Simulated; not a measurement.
## S_F in K2TiF6 (P-3m1), charge 0

Wanted: the geometry of S_F at charge 0 in K2TiF6 (P-3m1), and the states that it brings. We take a cell of 54 host atoms with 1 F taken out and 1 S put in.

Main program and level: unnamed code; plane-wave PAW DFT, PBEsol; relaxation and single points of a defect supercell.

### 1. Starting point

The cell holds 54 atoms: 12 K, 6 Ti, 35 F and 1 S. Cell: a = 9.892 Å, b = 9.892 Å, c = 9.271 Å, α = 90.0°, β = 90.0°, γ = 120.0°. It derives from K2TiF6 (space group P-3m1). Nearest the centre at fractional (0.667, 0.490, 0.387): S15 at 0.00 Å, Ti36 at 1.87 Å, F48 at 2.60 Å, F50 at 2.60 Å, F17 at 2.69 Å, F12 at 2.69 Å, K6 at 2.81 Å, K1 at 2.88 Å.

Structure file:

```xyz
54
Lattice="8.5671 4.9462 0.0000 -8.5671 4.9462 0.0000 0.0000 0.0000 9.2708" Properties=species:S:1:pos:R:3 pbc="T T T"
K    -5.7114    3.2975    3.2439
K     0.0000    3.2975    3.2439
K     5.7114    3.2975    3.2439
K    -2.8557    1.6487    1.3915
K     2.8557    1.6487    1.3915
K     0.0000    6.5950    1.3915
Ti    0.0000    0.0000    0.0000
Ti   -2.8557    4.9462    0.0000
Ti    2.8557    4.9462    0.0000
F     1.3456    0.7769    3.5904
F    -1.5101    5.7231    3.5904
F     4.2013    5.7231    3.5904
F    -1.3456    0.7769    3.5904
F    -4.2013    5.7231    3.5904
S     1.5101    5.7231    3.5904
F    -2.8557    3.3924    3.5904
F     2.8557    3.3924    3.5904
F     0.0000    8.3386    3.5904
F     0.0000    1.5538    1.0450
F    -2.8557    6.5000    1.0450
F     2.8557    6.5000    1.0450
F    -4.2013    4.1693    1.0450
F     1.5101    4.1693    1.0450
F     7.2215    4.1693    1.0450
F    -7.2215    4.1693    1.0450
F    -1.5101    4.1693    1.0450
F     4.2013    4.1693    1.0450
K    -5.7114    3.2975    7.8793
K     0.0000    3.2975    7.8793
K     5.7114    3.2975    7.8793
K    -2.8557    1.6487    6.0269
K     2.8557    1.6487    6.0269
K     0.0000    6.5950    6.0269
Ti    0.0000    0.0000    4.6354
Ti   -2.8557    4.9462    4.6354
Ti    2.8557    4.9462    4.6354
F     1.3456    0.7769    8.2258
F    -1.5101    5.7231    8.2258
F     4.2013    5.7231    8.2258
F    -1.3456    0.7769    8.2258
F    -4.2013    5.7231    8.2258
F     1.5101    5.7231    8.2258
F    -2.8557    3.3924    8.2258
F     2.8557    3.3924    8.2258
F     0.0000    8.3386    8.2258
F     0.0000    1.5538    5.6804
F    -2.8557    6.5000    5.6804
F     2.8557    6.5000    5.6804
F    -4.2013    4.1693    5.6804
F     1.5101    4.1693    5.6804
F     7.2215    4.1693    5.6804
F    -7.2215    4.1693    5.6804
F    -1.5101    4.1693    5.6804
F     4.2013    4.1693    5.6804
```

Known beforehand: the electronic dielectric constant, (2.35, 2.35, 2.30), and the static one, (9.46, 9.46, 10.69), computed on the host (DFPT, PBEsol).

The cell's shortest repeat is 9.3 Å.

The total moment is held at 1 μB.

### 2. Geometry, PBEsol

The atoms start from small random displacements, which break the site symmetry. Forces are taken at the zone centre alone. The electron count is odd, so at least one spin is unpaired; this run locks the moment at 1 μB.

Contents of q0_M1.relax/input.yaml:

```yaml
crystal:
  lattice:
    - [8.56710112, 4.94621814, 0.0]
    - [-8.56710112, 4.94621814, 0.0]
    - [0.0, 0.0, 4.63539753]
  atoms:
    - { symbol: K, position: [0.0, 0.66666667, 0.69981209] }
    - { symbol: K, position: [0.33333333, 0.33333333, 0.69981209] }
    - { symbol: K, position: [0.66666667, 0.0, 0.69981209] }
    - { symbol: K, position: [0.0, 0.33333333, 0.30018791] }
    - { symbol: K, position: [0.33333333, 0.0, 0.30018791] }
    - { symbol: K, position: [0.66666667, 0.66666667, 0.30018791] }
    - { symbol: Ti, position: [0.0, 0.0, 0.0] }
    - { symbol: Ti, position: [0.33333333, 0.66666667, 0.0] }
    - { symbol: Ti, position: [0.66666667, 0.33333333, 0.0] }
    - { symbol: F, position: [0.15707124, 0.0, 0.77455412] }
    - { symbol: F, position: [0.49040457, 0.66666667, 0.77455412] }
    - { symbol: F, position: [0.8237379, 0.33333333, 0.77455412] }
    - { symbol: F, position: [0.0, 0.15707124, 0.77455412] }
    - { symbol: F, position: [0.33333333, 0.8237379, 0.77455412] }
    - { symbol: F, position: [0.66666667, 0.49040457, 0.77455412] }
    - { symbol: F, position: [0.1762621, 0.50959543, 0.77455412] }
    - { symbol: F, position: [0.50959543, 0.1762621, 0.77455412] }
    - { symbol: F, position: [0.84292876, 0.84292876, 0.77455412] }
    - { symbol: F, position: [0.15707124, 0.15707124, 0.22544588] }
    - { symbol: F, position: [0.49040457, 0.8237379, 0.22544588] }
    - { symbol: F, position: [0.8237379, 0.49040457, 0.22544588] }
    - { symbol: F, position: [0.1762621, 0.66666667, 0.22544588] }
    - { symbol: F, position: [0.50959543, 0.33333333, 0.22544588] }
    - { symbol: F, position: [0.84292876, 0.0, 0.22544588] }
    - { symbol: F, position: [0.0, 0.84292876, 0.22544588] }
    - { symbol: F, position: [0.33333333, 0.50959543, 0.22544588] }
    - { symbol: F, position: [0.66666667, 0.1762621, 0.22544588] }
  supercell: [1, 1, 2]
  defects: [{ substitution: { at: 14, symbol: S } }]
basis:
  ecutwfc: 420
  xc_grid: 2
hamiltonian:
  xc: pbesol
kpoints:
  mp_grid: { grid: [1, 1, 1] }
magnetization:
  spin_polarized: true
  initial_magnetization: 1
  spin_locking: { lock_magnetization: hard }
scf:
  occupations: { method: fixed }
  max_iter: 80
output:
  forces: true
  charged_corrections: { epsilon: [2.35, 2.35, 2.3], static_epsilon: [9.46, 9.46, 10.69] }
relax:
  f_tol: 0.02
  max_steps: 80
  random_displacement: { seed: 6657 }
checkpoint:
  write: "../q0_M1.relax.run"
  compress: false
  write_wavefunctions: true
  write_every: 100000
```

On the command line:

```console
$ dft run input.yaml --threads 4 --pin off --max-ram 6594MiB --backend cpu --events-out ev --progress --plain --runs-dir out
```

Numbers of over 12 decimals in the logs are rounded to 6 here.

The program printed:

```text
[... repeated set-up lines and file paths are left out, and long positions are rounded to six places ...]
Engine: dft, aarch64-unknown-linux-gnu
Pseudopotentials: kind: paw
Pseudopotential: K, paw, valence charge 9, recommended cutoff 420 eV (normal), K.paw
Pseudopotential: Ti, paw, valence charge 12, recommended cutoff 420 eV (normal), Ti.paw
Pseudopotential: F, paw, valence charge 7, recommended cutoff 420 eV (normal), F.paw
Pseudopotential: S, paw, valence charge 6, recommended cutoff 420 eV (normal), S.paw
Functional definition: PBEsol
  exchange = pbesol_x
  correlation = pbesol_c
Crystal: 54 atoms, lattice volume = 785.695 Å³
Basis set: ecut = 420 eV, 15427 PW (Γ), exchange–correlation on 144×144×128 points (8 copies of the dense FFT grid, shifted against one another)
Bands: 270, of which v1, the nominal top of the filled ones, is band 216 counted from 1 (215 counted from 0)
Symmetry: 1 space group operations
k-points: 1
Non-local potential: K, projectors of the file, l = 0: 3, l = 1: 2, l = 2: 2
Non-local potential: Ti, projectors of the file, l = 0: 3, l = 1: 2, l = 2: 3, l = 3: 1
Non-local potential: F, projectors of the file, l = 0: 2, l = 1: 2, l = 2: 1
Non-local potential: S, projectors of the file, l = 0: 2, l = 1: 2, l = 2: 2
PAW form: soft (Blöchl's): semilocal exchange-correlation on the pseudo side does not see the compensation charge
PAW frozen core: K, regenerated for the run's functional, and the local potential with it (the file was generated under x = pbe(κ = 0.804, μ = 0.219515), c = pbe(β = 0.066725))
PAW frozen core: Ti, regenerated for the run's functional, and the local potential with it (the file was generated under x = pbe(κ = 0.804, μ = 0.219515), c = pbe(β = 0.066725))
PAW frozen core: F, regenerated for the run's functional, and the local potential with it (the file was generated under x = pbe(κ = 0.804, μ = 0.219515), c = pbe(β = 0.066725))
PAW frozen core: S, regenerated for the run's functional, and the local potential with it (the file was generated under x = pbe(κ = 0.804, μ = 0.219515), c = pbe(β = 0.066725))
PAW one-centre angular grid: K, 110 points (default); XC on 64 Gauss nodes
PAW one-centre angular grid: Ti, 590 points (default); XC on 64 Gauss nodes
PAW one-centre angular grid: F, 110 points (default); XC on 64 Gauss nodes
PAW one-centre angular grid: S, 110 points (default); XC on 64 Gauss nodes
Initial density: superposition of atomic densities (chi_scale 0.1, normalization cell, long waves kept (reshape's long-wave potential 0.39 eV rms))
Starting moments: Σ|m| = 1 μB on 54 of 54 sites
Initial wavefunctions: pseudopotential atomic-orbital guess
Functional: x = pbesol(κ = 0.804, μ = 0.123457), c = pbesol(β = 0.046)
SCF iter   1: F=—  HF=-62061.042796 eV  |F-HF|=—  |Δ(HF+E_count)|=         —  Δρ=1.04e-1 (↑1.02e-1 ↓1.04e-1)  dr2=4.88e2  dr2_m=3.54e-1  M=1.000 μB ∫|m|=1.079 μB  β_m=0.30  ethr=3.10e-3  ⟨swp⟩=4.0  Hψ=1594  notcnv=0  defer=81
preconditioner: auto → Resta (q_TF=auto, 2.468 Å⁻¹)  ε∞=4.6  [insulator: Δε(μ)=0.037 eV  Ē_g=13.211 eV  n_scr=198 (ndim 8)  ℏωp=25.1 eV  f_vac=0.000  ε∞_Penn≈4.6]
spin=Collinear: Resta preconditioning applied to the charge; magnetization (m = ρ↑ − ρ↓) channel mixes plain (no charge-response kernel on spin).
SCF iter   2: F=—  HF=-62021.989512 eV  |F-HF|=—  |Δ(HF+E_count)|=    3.91e1  Δρ=3.74e-2 (↑3.47e-2 ↓3.74e-2)  dr2=5.18e1  dr2_m=3.66e-1  M=1.000 μB ∫|m|=1.112 μB  β_m=0.28  ethr=3.10e-3  ⟨swp⟩=4.0  Hψ=1244  notcnv=0  defer=103
SCF iter   3: F=—  HF=-62012.995480 eV  |F-HF|=—  |Δ(HF+E_count)|=    8.99e0  Δρ=2.35e-2 (↑2.16e-2 ↓2.35e-2)  dr2=2.26e1  dr2_m=2.06e-1  M=1.000 μB ∫|m|=1.108 μB  β_m=0.59  ethr=3.10e-3  ⟨swp⟩=2.0  Hψ=1005  notcnv=0  defer=101
SCF iter   4: F=—  HF=-62007.587331 eV  |F-HF|=—  |Δ(HF+E_count)|=    5.41e0  Δρ=3.56e-2 (↑1.62e-2 ↓3.56e-2)  dr2=1.89e1  dr2_m=1.06e0  M=1.000 μB ∫|m|=1.134 μB  β_m=0.48  ethr=3.10e-3  ⟨swp⟩=3.0  Hψ=1041  notcnv=0  defer=91
SCF iter   5: F=—  HF=-62005.688437 eV  |F-HF|=—  |Δ(HF+E_count)|=    1.90e0  Δρ=8.42e-3 (↑8.13e-3 ↓8.42e-3)  dr2=2.37e0  dr2_m=1.09e-2  M=1.000 μB ∫|m|=1.094 μB  β_m=0.58  ethr=3.10e-3  ⟨swp⟩=2.0  Hψ=939  notcnv=0  defer=90
SCF iter   6: F=—  HF=-62005.216970 eV  |F-HF|=—  |Δ(HF+E_count)|=   4.71e-1  Δρ=4.06e-3 (↑3.32e-3 ↓4.06e-3)  dr2=4.70e-1  dr2_m=1.04e-2  M=1.000 μB ∫|m|=1.081 μB  β_m=0.58  ethr=5.50e-4  ⟨swp⟩=2.0  Hψ=1019  notcnv=0  defer=90
SCF iter   7: F=—  HF=-62005.127674 eV  |F-HF|=—  |Δ(HF+E_count)|=   8.93e-2  Δρ=1.97e-3 (↑1.49e-3 ↓1.97e-3)  dr2=8.34e-2  dr2_m=3.45e-3  M=1.000 μB ∫|m|=1.086 μB  β_m=0.63  ethr=1.09e-4  ⟨swp⟩=2.5  Hψ=808  notcnv=0  defer=105
SCF iter   8: F=—  HF=-62005.129591 eV  |F-HF|=—  |Δ(HF+E_count)|=   1.92e-3  Δρ=1.30e-3 (↑7.61e-4 ↓1.30e-3)  dr2=2.86e-2  dr2_m=1.66e-3  M=1.000 μB ∫|m|=1.085 μB  β_m=0.63  ethr=1.94e-5  ⟨swp⟩=2.5  Hψ=871  notcnv=0  defer=104
SCF iter   9: F=—  HF=-62005.130569 eV  |F-HF|=—  |Δ(HF+E_count)|=   9.79e-4  Δρ=7.72e-4 (↑3.66e-4 ↓7.72e-4)  dr2=8.00e-3  dr2_m=6.01e-4  M=1.000 μB ∫|m|=1.084 μB  β_m=0.58  ethr=6.64e-6  ⟨swp⟩=2.5  Hψ=857  notcnv=0  defer=105
SCF iter  10: F=—  HF=-62005.130954 eV  |F-HF|=—  |Δ(HF+E_count)|=   3.85e-4  Δρ=4.40e-4 (↑2.06e-4 ↓4.40e-4)  dr2=2.82e-3  dr2_m=2.37e-4  M=1.000 μB ∫|m|=1.083 μB  β_m=0.58  ethr=1.86e-6  ⟨swp⟩=2.0  Hψ=803  notcnv=0  defer=102
SCF iter  11: F=—  HF=-62005.131015 eV  |F-HF|=—  |Δ(HF+E_count)|=   6.10e-5  Δρ=1.07e-4 (↑7.38e-5 ↓1.07e-4)  dr2=3.87e-4  dr2_m=1.10e-5  M=1.000 μB ∫|m|=1.083 μB  β_m=0.62  ethr=6.54e-7  ⟨swp⟩=2.0  Hψ=843  notcnv=0  defer=97
SCF iter  12: F=—  HF=-62005.131033 eV  |F-HF|=—  |Δ(HF+E_count)|=   1.83e-5  Δρ=6.55e-5 (↑5.23e-5 ↓6.55e-5)  dr2=1.09e-4  dr2_m=1.75e-6  M=1.000 μB ∫|m|=1.083 μB  β_m=0.60  ethr=8.99e-8  ⟨swp⟩=2.5  Hψ=810  notcnv=0  defer=93
SCF iter  13: F=—  HF=-62005.131028 eV  |F-HF|=—  |Δ(HF+E_count)|=   5.64e-6  Δρ=2.60e-5 (↑2.09e-5 ↓2.60e-5)  dr2=1.93e-5  dr2_m=4.57e-7  M=1.000 μB ∫|m|=1.084 μB  β_m=0.71  ethr=2.54e-8  ⟨swp⟩=2.0  Hψ=833  notcnv=0  defer=98
SCF iter  14: F=—  HF=-62005.131032 eV  |F-HF|=—  |Δ(HF+E_count)|=   4.48e-6  Δρ=1.34e-5 (↑8.52e-6 ↓1.34e-5)  dr2=3.83e-6  dr2_m=1.82e-7  M=1.000 μB ∫|m|=1.084 μB  β_m=0.72  ethr=2.32e-9  ⟨swp⟩=4.0  Hψ=1402  notcnv=0
SCF iter  15: F=-62005.131032 eV  HF=-62005.131032 eV  |F-HF|=6.06e-7  |Δ(HF+E_count)|=   3.65e-7  Δρ=7.17e-6 (↑5.43e-6 ↓7.17e-6)  dr2=1.19e-6  dr2_m=4.52e-8  M=1.000 μB ∫|m|=1.084 μB  ethr=8.89e-10  ⟨swp⟩=3.0  Hψ=1400  notcnv=0
SCF 1 converged in 15 iterations: F = -62005.131032 eV  dr2 = 1.19e-6
[...]
relax step   7: F+E_penalty+E_count = -62009.20699647 eV  Δ(F+E_penalty+E_count) = -8.417e-3 eV  max|allowed force component| = 3.717e-2 eV/Å  Δτ_max = 0.0584 Å  (11 SCF iters, accepted)
relax step   8: F+E_penalty+E_count = -62009.21520968 eV  Δ(F+E_penalty+E_count) = -8.213e-3 eV  max|allowed force component| = 5.887e-2 eV/Å  Δτ_max = 0.1000 Å  (12 SCF iters, accepted)
relax step   9: F+E_penalty+E_count = -62009.21840092 eV  Δ(F+E_penalty+E_count) = -3.191e-3 eV  max|allowed force component| = 4.378e-2 eV/Å  Δτ_max = 0.0296 Å  (9 SCF iters, accepted)
relax step  10: F+E_penalty+E_count = -62009.21884681 eV  Δ(F+E_penalty+E_count) = -4.459e-4 eV  max|allowed force component| = 3.190e-2 eV/Å  Δτ_max = 0.0367 Å  (8 SCF iters, dr2 threshold 1.06e-6 eV, accepted)
relax step  11: F+E_penalty+E_count = -62009.21865319 eV  Δ(F+E_penalty+E_count) = +1.936e-4 eV  max|allowed force component| = 4.715e-2 eV/Å  Δτ_max = 0.0373 Å  (9 SCF iters, dr2 threshold 5.40e-7 eV, rejected (line search))
relax step  12: F+E_penalty+E_count = -62009.21884702 eV  Δ(F+E_penalty+E_count) = -2.143e-7 eV  max|allowed force component| = 3.188e-2 eV/Å  Δτ_max = 0.0000 Å  (11 SCF iters, accepted)
relax step  13: F+E_penalty+E_count = -62009.21865388 eV  Δ(F+E_penalty+E_count) = +1.931e-4 eV  max|allowed force component| = 4.713e-2 eV/Å  Δτ_max = 0.0374 Å  (9 SCF iters, dr2 threshold 5.40e-7 eV, rejected (line search))
SCF iter   1: F=—  HF=-62009.223781 eV  |F-HF|=—  |Δ(HF+E_count)|=         —  Δρ=1.01e-3 (↑8.94e-4 ↓1.01e-3)  dr2=1.53e-2  dr2_m=4.83e-4  M=1.000 μB ∫|m|=1.096 μB  β_m=0.30  ethr=3.75e-5  ⟨swp⟩=5.0  Hψ=1091  notcnv=0  defer=99
SCF iter   2: F=—  HF=-62009.221358 eV  |F-HF|=—  |Δ(HF+E_count)|=   2.42e-3  Δρ=6.94e-4 (↑5.98e-4 ↓6.94e-4)  dr2=6.75e-3  dr2_m=2.87e-4  M=1.000 μB ∫|m|=1.096 μB  β_m=0.59  ethr=3.54e-6  ⟨swp⟩=2.0  Hψ=686  notcnv=0  defer=97
SCF iter   3: F=—  HF=-62009.219858 eV  |F-HF|=—  |Δ(HF+E_count)|=   1.50e-3  Δρ=1.72e-4 (↑1.15e-4 ↓1.72e-4)  dr2=4.45e-4  dr2_m=3.80e-5  M=1.000 μB ∫|m|=1.096 μB  β_m=0.60  ethr=1.57e-6  ⟨swp⟩=2.0  Hψ=794  notcnv=0  defer=88
SCF iter   4: F=—  HF=-62009.219867 eV  |F-HF|=—  |Δ(HF+E_count)|=   8.42e-6  Δρ=7.98e-5 (↑5.35e-5 ↓7.98e-5)  dr2=9.36e-5  dr2_m=1.17e-5  M=1.000 μB ∫|m|=1.096 μB  β_m=0.71  ethr=1.03e-7  ⟨swp⟩=2.0  Hψ=878  notcnv=0  defer=87
SCF iter   5: F=—  HF=-62009.220241 eV  |F-HF|=—  |Δ(HF+E_count)|=   3.74e-4  Δρ=4.16e-5 (↑3.35e-5 ↓4.16e-5)  dr2=3.53e-5  dr2_m=1.83e-6  M=1.000 μB ∫|m|=1.096 μB  β_m=0.68  ethr=2.17e-8  ⟨swp⟩=2.5  Hψ=879  notcnv=0  defer=84
SCF iter   6: F=—  HF=-62009.220239 eV  |F-HF|=—  |Δ(HF+E_count)|=   1.53e-6  Δρ=2.02e-5 (↑1.65e-5 ↓2.02e-5)  dr2=7.95e-6  dr2_m=3.70e-7  M=1.000 μB ∫|m|=1.096 μB  β_m=0.69  ethr=8.20e-9  ⟨swp⟩=2.0  Hψ=877  notcnv=0  defer=84
SCF iter   7: F=—  HF=-62009.220239 eV  |F-HF|=—  |Δ(HF+E_count)|=   6.11e-8  Δρ=5.92e-6 (↑5.36e-6 ↓5.92e-6)  dr2=7.78e-7  dr2_m=1.98e-8  M=1.000 μB ∫|m|=1.096 μB  β_m=0.70  ethr=1.85e-9  ⟨swp⟩=2.5  Hψ=878  notcnv=0  defer=84
SCF iter   8: F=—  HF=-62009.220239 eV  |F-HF|=—  |Δ(HF+E_count)|=   2.33e-8  Δρ=1.95e-6 (↑1.94e-6 ↓1.95e-6)  dr2=1.24e-7  dr2_m=1.11e-9  M=1.000 μB ∫|m|=1.096 μB  β_m=0.74  ethr=1.80e-10  ⟨swp⟩=2.0  Hψ=877  notcnv=0  defer=84
SCF iter   9: F=-62009.220239 eV  HF=-62009.220239 eV  |F-HF|=8.97e-9  |Δ(HF+E_count)|=   2.29e-8  Δρ=1.10e-6 (↑9.41e-7 ↓1.10e-6)  dr2=2.88e-8  dr2_m=5.85e-10  M=1.000 μB ∫|m|=1.096 μB  ethr=2.32e-11  ⟨swp⟩=3.0  Hψ=1408  notcnv=0
SCF 14 converged in 9 iterations: F = -62009.220239 eV  dr2 = 2.88e-8
relax step  14: F+E_penalty+E_count = -62009.22023922 eV  Δ(F+E_penalty+E_count) = -1.392e-3 eV  max|allowed force component| = 1.377e-2 eV/Å  Δτ_max = 0.0187 Å  (9 SCF iters, accepted)
NSCF: frozen V_eff on 1 k-points
the band table was solved once a step of the walk had ended and its energy, with any forces and stress, was formed, with the checks that follow a solve (2252 applications of the Hamiltonian). They found nothing against the state; [...]
SCF converged after 9 iterations
Stability checked in part: among states of this total moment the steps that led to this state did not find it unstable. No probe was made; neither looks for a lower state of another moment (fixed_total_moment; see scf.lower_state_search)
Magnetization: 1.0000 μB (216.0000 up, 215.0000 down)
Absolute magnetization: 1.0957 μB (∫|ρ↑−ρ↓|, with the PAW one-centre terms)
Spin contamination: 0.0042 ħ² per cell (⟨S²⟩ above its minimum at these occupations)
Per-site moments (μB) at R_I (Å): [(0.000912503, 1.106861), (0.00126877, 1.115184), (5.0578128120532395e-5, 1.128172), [... 51 left out ...]
Free energy (F): -62009.220239 eV
Harris-Foulkes:  -62009.220239 eV  (|F-HF|=8.97e-9)
Internal energy: -62009.220239 eV  (E = F + TS)
E sigma→0 (E₀):  -62009.220239 eV
Fermi energy:    4.354389 (↑ 4.044915, ↓ 4.354389) eV
--- Per-component energies (eV) ---
  E_band       = -3919.959766
  E_kinetic    = 12001.876169
  E_local      = -36015.071556  (includes V_loc(G=0)·N_el)
  E_nonlocal   = 2787.030338
  E_hartree    = 13648.597999
  E_xc         = -5041.301522
  E_vxc        = -6343.961840  (∫ρ·V_xc dr)
  E_paw        = -22614.757467  (= ΣΔE_a)
  E_vpaw       = -3647.100466  (= ΣTr[D̂ρ^β])
  E_aug_tail   = 0.070824  (compensation charges beyond the density's cutoff)
  E_ewald      = -26779.343393
  E_core_change = 3.678369  (= ΣΔE_core)
  E_smearing   = -0.000000  (= −TS)
  E_closure    = -0.000000  (closes the sum)
  Σ components = -62009.220239   (vs F -62009.220239, Δ=0.00e0)
--- Forces (eV/Å), atoms counted from 1 ---
  atom   1  K     -0.00144315     0.00371283     0.00004100
  atom   2  K      0.00453799    -0.00108886     0.00068709
  [... 3 atoms left out ...]
  atom   6  K      0.00147917    -0.00062576    -0.00557029
  [... 5 atoms left out ...]
  atom  12  F     -0.00312106     0.00457003    -0.00260362
  [... 2 atoms left out ...]
  atom  15  S     -0.00254061    -0.00816167     0.01377240
  [... 1 atom left out ...]
  atom  17  F     -0.00393106    -0.00031942     0.00307216
  [... 3 atoms left out ...]
  atom  21  F      0.00315812     0.00138761     0.00366567
  [... 14 atoms left out ...]
  atom  36  Ti    -0.00871398    -0.00293123     0.00773514
  [... 11 atoms left out ...]
  atom  48  F      0.01114916     0.00137581     0.00571409
  [... 1 atom left out ...]
  atom  50  F     -0.00178928     0.00138763    -0.00896142
  [... 4 atoms left out ...]
  max |Σ_I F_I| component: 4.70e-5 eV/Å
--- Band table (eV) ---
  k-point 0 ↑: bands = ["-53.1831", "-53.1746", "-53.1265", "-53.0738", [... 262 left out ...] "13.1348", "13.1755", "13.2008", "13.3298"]
  k-point 0 ↓: bands = ["-53.1831", "-53.1745", "-53.1228", "-53.0722", [... 262 left out ...] "13.1497", "13.1889", "13.2064", "13.3373"]
--- Relaxed structure (14 steps of the walk, 11 accepted, 0 SCFs on fresh bases) ---
  F+E_penalty+E_count = -62009.22023922 eV   max|allowed force component| = 1.377e-2 eV/Å
  atoms:
    - { symbol: K, position: [0.016507, 0.675821, 0.343425] }
    - { symbol: K, position: [0.311798, 0.325747, 0.349717] }
    [... 3 atoms left out ...]
    - { symbol: K, position: [0.665766, 0.689246, 0.115788] }
    [... 5 atoms left out ...]
    - { symbol: F, position: [0.825659, 0.312585, 0.415158] }
    [... 2 atoms left out ...]
    - { symbol: S, position: [0.663616, 0.503316, 0.362563] }
    [... 1 atom left out ...]
    - { symbol: F, position: [0.511600, 0.167215, 0.395927] }
    [... 3 atoms left out ...]
    - { symbol: F, position: [0.839711, 0.489326, 0.103552] }
    [... 14 atoms left out ...]
    - { symbol: Ti, position: [0.663572, 0.316611, 0.518995] }
    [... 11 atoms left out ...]
    - { symbol: F, position: [0.813674, 0.486107, 0.624231] }
    [... 1 atom left out ...]
    - { symbol: F, position: [0.504756, 0.311220, 0.633225] }
    [... 4 atoms left out ...]
```

The job ended after 2.2 min (4 threads of Arm Neoverse V2, shared host; peak memory 1.6 GiB).

(Part 1 of 3 ends here.)

[Logs are printed without paths, hosts, clocks, repeated set-up lines and the standing remarks that a program may print on its own settings, such as how far it seeks lower states.]

[Hosts, paths, dates, database ids (printed as entryN), source tags and the programs' standing remarks are cut or masked in the printed files.]

[A defect's name tells the site on which it was built; relaxed atoms can leave that site.]

[For some hosts the program warned that the k-mesh of the response run may be too coarse for force constants and the static dielectric constant; such warnings are not shown here.]
